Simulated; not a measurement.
Consider V2O5, space group Pmmn.

Symmetry: Pmmn, No. 59, orthorhombic system. Conventional cell: a = 3.564 Å, b = 11.512 Å, c = 4.368 Å, α = 90.00°, β = 90.00°, γ = 90.00°. Nearest to V lie 5 O at 1.58 to 2.02 Å. Nearest to O lie 2 V at 1.78 Å. Nearest to O lie 3 V at 1.88 to 2.02 Å. Nearest to O lie 1 V at 1.58 Å. Farther neighbours and most contacts between anions are not listed.

```
V O
1.0
     3.56400    0.00000    0.00000
     0.00000   11.51200    0.00000
     0.00000    0.00000    4.36800
V O
4 10
Direct
  0.50000 0.64882 0.89170
  0.50000 0.35118 0.89170
  0.00000 0.14882 0.10830
  0.00000 0.85118 0.10830
  0.50000 0.50000 0.00100
  0.00000 0.00000 0.99900
  0.50000 0.81890 0.00300
  0.50000 0.18110 0.00300
  0.00000 0.31890 0.99700
  0.00000 0.68110 0.99700
  0.50000 0.64570 0.53100
  0.50000 0.35430 0.53100
  0.00000 0.14570 0.46900
  0.00000 0.85430 0.46900
```

Method: DFT, LDA+U, plane-wave PAW, default files, scalar-relativistic, independent-particle optical response without local fields. Run with response mesh 6×2×6, line width 0.1 eV, cutoff 420 eV, Gaussian occupations, smearing width 0.02 eV. Excitons and phonon-assisted transitions are missing, and so are local fields.

Q: Give the Im ε against photon energy at this level of theory.

Light drives vertical transitions, so the absorption sets in only above the least direct gap, 2.37 eV, apart from the broadening. The most distinct maxima of the Im ε (E ∥ x) lie at 2.95, 4.10, 5.45 and 8.25 eV, the highest at 2.95 eV. It passes 3 % of its top at 2.6 eV.

The Im ε has structure finer than the step of the table below, so its rows give means over 0.5 eV, whole bins alone (the curve runs from 0 to 9.9 eV). Peaks (eV: height): E ∥ x 2.95: 10.9, 4.10: 10.2, 5.45: 6.97, 8.25: 4.56; E ∥ y 2.85: 13.6, 4.05: 11.1, 6.55: 5.79; E ∥ z 3.95: 10.2, 6.10: 12.0.

Table of Im ε by photon energy; means over each step:

```tsv
photon energy (eV)	E ∥ x	E ∥ y	E ∥ z
2.0	1.8e-5	0	0
2.5	0.670	2.16	0.136
3.0	7.03	9.07	0.510
3.5	2.23	4.34	2.42
4.0	7.25	9.90	8.93
4.5	6.70	6.62	5.41
5.0	4.43	3.98	5.59
5.5	6.26	3.86	8.89
6.0	4.96	4.36	11.2
6.5	4.82	5.55	10.3
7.0	4.22	5.26	9.63
7.5	3.83	5.06	7.43
8.0	3.13	4.45	5.70
8.5	2.72	2.25	2.41
9.0	1.47	1.30	1.71
9.5	0.999	1.03	1.21
```

Cost of the run (SCF and optical response, LDA+U, V2O5, 14 atoms, k-mesh 6×2×5, cutoff 420 eV, dense mesh 6×2×6): 88 s of wall time on 8 threads of Arm Neoverse V1, shared host.

[Logs are printed without paths, hosts, clocks, repeated set-up lines and the standing remarks that a program may print on its own settings, such as how far it seeks lower states.]

[Hosts, paths, dates, database ids (printed as entryN), source tags and the programs' standing remarks are cut or masked in the printed files.]
